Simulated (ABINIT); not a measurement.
# LiBH4 (F-43m): RPA correlation energy against the basis, part 2 of 2

How does the RPA correlation energy of LiBH4 (F-43m) approach its basis limit?

ABINIT 10.8.3.22 (patched build); PBEsol and many-body steps on it, plane waves.

So far. Step 2 (Empty states on the mesh, 4×4×4 mesh, 286 bands): On this mesh the gap is 5.992 eV. Step 3 (RPA energy: 4×4×4 mesh, 46 bands, screening to 65.3 eV): Local fields lower ε∞ by 11 %. On a Γ-centred mesh this coarse the value itself is usually too large, while a short band sum pulls it down.

### 5. RPA energy: 4×4×4 mesh, 170 bands, screening to 163.3 eV

Level of this step: RPA screening on PBEsol, plane waves, norm-conserving pseudopotentials (ABINIT).

run.abi reads:

```
acell 3*1.0 Angstrom
rprim 
  0.000000000000 2.855319000000 2.855319000000
  2.855319000000 0.000000000000 2.855319000000
  2.855319000000 2.855319000000 -0.000000000000
ntypat 3
znucl 3 5 1
natom 6
typat 1 2 3 3 3 3
xred 
  0.000000000000 0.000000000000 0.000000000000
  0.500000000000 0.500000000000 0.500000000000
  0.376786667500 0.376786667500 0.376786667500
  0.869639997500 0.376786667500 0.376786667500
  0.376786667500 0.376786667500 0.869639997500
  0.376786667500 0.869639997500 0.376786667500
pp_dirpath "pseudos"
pseudos "Li.upf, B.upf, H.upf"
ecut 34
ngkpt 4 4 4
nshiftk 1
shiftk 0 0 0
kptopt 1
chksymbreak 0
istwfk *1
occopt 1
irdwfk 1
optdriver 3
nband 170
ecuteps 6
inclvkb 2
awtr 1
symchi 1
gwcalctyp 1
nfreqre 0
nfreqim 8
gwrpacorr 1
indata_prefix "in"
outdata_prefix "out"
tmpdata_prefix "tmp"
```

Command:

```
$ abinit run.abi > log
```

Numbers of over 12 decimals in the logs are rounded to 6 here.

Output:

```text
.Version 10.8.3.22 of ABINIT. v10.8.2 released Aug 2026.

 Symmetries : space group F-4 3 m (#216); Bravais cF (face-center cubic)
[... echo of the input left out ...]
== DATASET  1 ==================================================================
-   mpi_nproc: 1, omp_nthreads: -1 (-1 if OMP is not activated)

--- !DatasetInfo
iteration_state: {dtset: 1, }
dimensions: {natom: 6, nkpt: 8, mband: 170, nsppol: 1, nspinor: 1, nspden: 1, mpw: 2996, }
cutoff_energies: {ecut:  34.0, pawecutdg:  -1.0, }
[...]
[... chi0 elements left out ...]
  [... further frequencies ...]

 For q-point:  0.000010 0.000020 0.000030
  dielectric constant =   2.8996
  dielectric constant without local fields =   3.2704

  Average fulfillment of the sum rule on Im[epsilon] for q-point    1 :     92.67  [%]
[... wings left out ...]
  q-point number  2        q = ( 0.250000, 0.000000, 0.000000) [r.l.u.]
--------------------------------------------------------------------------------
[... chi0 elements left out ...]
  [... further frequencies ...]

  Average fulfillment of the sum rule on Im[epsilon] for q-point    2 :     96.17  [%]

 [... 6 further q-points ...]
```

The job ended after 2.6 min (1 MPI rank of Arm Neoverse V1, shared host; peak memory 0.7 GiB).

This step gave:

```
ε∞ with local fields, on this mesh, along the program's q direction : 2.900
the same without local fields                                       : 3.270
plasma frequency                                                    : 17.21 eV
plane waves in the screening matrix                                 : 229
RPA correlation energy                                              : -9.972 eV
```

### 6. RPA energy: 4×4×4 mesh, 260 bands, screening to 215 eV

Changes to run.abi since step 5:

```diff
@@ -28,4 +28,4 @@
 optdriver 3
-nband 170
-ecuteps 6
+nband 260
+ecuteps 7.9
 inclvkb 2
```

Command:

```
$ abinit run.abi > log
```

Output:

```text
.Version 10.8.3.22 of ABINIT. v10.8.2 released Aug 2026.

 Symmetries : space group F-4 3 m (#216); Bravais cF (face-center cubic)
[... echo of the input left out ...]
== DATASET  1 ==================================================================
-   mpi_nproc: 1, omp_nthreads: -1 (-1 if OMP is not activated)

--- !DatasetInfo
iteration_state: {dtset: 1, }
dimensions: {natom: 6, nkpt: 8, mband: 260, nsppol: 1, nspinor: 1, nspden: 1, mpw: 2996, }
cutoff_energies: {ecut:  34.0, pawecutdg:  -1.0, }
[...]
[... chi0 elements left out ...]
  [... further frequencies ...]

 For q-point:  0.000010 0.000020 0.000030
  dielectric constant =   2.8993
  dielectric constant without local fields =   3.2705

  Average fulfillment of the sum rule on Im[epsilon] for q-point    1 :     96.43  [%]
[... wings left out ...]
  q-point number  2        q = ( 0.250000, 0.000000, 0.000000) [r.l.u.]
--------------------------------------------------------------------------------
[... chi0 elements left out ...]
  [... further frequencies ...]

  Average fulfillment of the sum rule on Im[epsilon] for q-point    2 :     98.64  [%]

 [... 6 further q-points ...]
```

The job ended after 6.8 min (1 MPI rank; peak memory 1 GiB).

Numbers from this step:

| Item | Value |
| --- | --- |
| ε∞ with local fields, on this mesh, along the program's q direction | 2.899 |
| the same without local fields | 3.271 |
| plasma frequency | 17.21 eV |
| plane waves in the screening matrix | 331 |
| RPA correlation energy | -10.64 eV |

### 7. RPA energy: 4×4×4 mesh, 95 bands, screening to 136.1 eV, 14 frequencies

Changes to run.abi since step 6:

```diff
@@ -28,4 +28,4 @@
 optdriver 3
-nband 260
-ecuteps 7.9
+nband 95
+ecuteps 5
 inclvkb 2
@@ -35,3 +35,3 @@
 nfreqre 0
-nfreqim 8
+nfreqim 14
 gwrpacorr 1
```

Command:

```
$ abinit run.abi > log
```

Output:

```text
.Version 10.8.3.22 of ABINIT. v10.8.2 released Aug 2026.

 Symmetries : space group F-4 3 m (#216); Bravais cF (face-center cubic)
[... echo of the input left out ...]
== DATASET  1 ==================================================================
-   mpi_nproc: 1, omp_nthreads: -1 (-1 if OMP is not activated)

--- !DatasetInfo
iteration_state: {dtset: 1, }
dimensions: {natom: 6, nkpt: 8, mband: 95, nsppol: 1, nspinor: 1, nspden: 1, mpw: 2996, }
cutoff_energies: {ecut:  34.0, pawecutdg:  -1.0, }
[...]
[... chi0 elements left out ...]
  [... further frequencies ...]

 For q-point:  0.000010 0.000020 0.000030
  dielectric constant =   2.8990
  dielectric constant without local fields =   3.2698

  Average fulfillment of the sum rule on Im[epsilon] for q-point    1 :     84.29  [%]
[... wings left out ...]
  q-point number  2        q = ( 0.250000, 0.000000, 0.000000) [r.l.u.]
--------------------------------------------------------------------------------
[... chi0 elements left out ...]
  [... further frequencies ...]

  Average fulfillment of the sum rule on Im[epsilon] for q-point    2 :     91.14  [%]

 [... 6 further q-points ...]
```

The job ended after 76 s (1 MPI rank; peak memory 0.34 GiB).

This step gave:

* ε∞ with local fields, on this mesh, along the program's q direction: 2.899
* the same without local fields: 3.270
* plasma frequency: 17.21 eV
* plane waves in the screening matrix: 169
* RPA correlation energy: -9.047 eV

### 8. The rungs together

Times are wall times on 1 MPI rank of Arm Neoverse V1, shared host, good to a factor of about two.

| bands | cutoff (eV) | plane waves | frequencies | E_c (eV/atom) | time |
| --- | --- | --- | --- | --- | --- |
| 46 | 65.3 | 59 | 8 | -1.126 | 12 s |
| 95 | 108.8 | 113 | 8 | -1.439 | 37 s |
| 170 | 163.3 | 229 | 8 | -1.662 | 2.6 min |
| 260 | 215 | 331 | 8 | -1.774 | 6.8 min |
| 95 | 136.1 | 169 | 14 | -1.508 | 76 s |

### 9. What came out

```
4×4×4 mesh, 46 bands, screening to 65.3 eV   : -1.126 eV/atom
4×4×4 mesh, 95 bands, screening to 108.8 eV  : -1.439 eV/atom
4×4×4 mesh, 170 bands, screening to 163.3 eV : -1.662 eV/atom
4×4×4 mesh, 260 bands, screening to 215 eV   : -1.774 eV/atom
limit by the two highest rungs               : -1.99 eV/atom
```

In words: Rows off the diagonal of bands and cutoff are checks and stay out of the ladder. The energy is still falling: −0.112 eV/atom over the last rung. A line in cutoff^(−3/2) puts the limit near -1.99 eV/atom, 12 % beyond the top rung; the pair below gives -1.93, so the estimate is rough. The value holds the valence electrons of these pseudopotentials alone, on one mesh; differences between structures converge far faster than the total.

[Paths, hosts, dates, memory and timing lines, banners, echoed tables and standing remarks are left out of the program output.]

[Logs are printed without paths, hosts, clocks, repeated set-up lines and the standing remarks that a program may print on its own settings, such as how far it seeks lower states.]

[Runs of the session that timed out or met a known fault of the program may be left out.]

[Hosts, paths, dates, database ids (printed as entryN), source tags and the programs' standing remarks are cut or masked in the printed files.]

[G0W0 gaps are taken among the corrected bands and points alone; a level outside them can change the order at an edge.]

[Where the unnamed code stands beside ABINIT at settings called matched, ABINIT's density can come from a denser mesh and the files from another edition; pairs whose starting gaps differed by over 0.03 eV were left out, so agreement reads better than it is.]
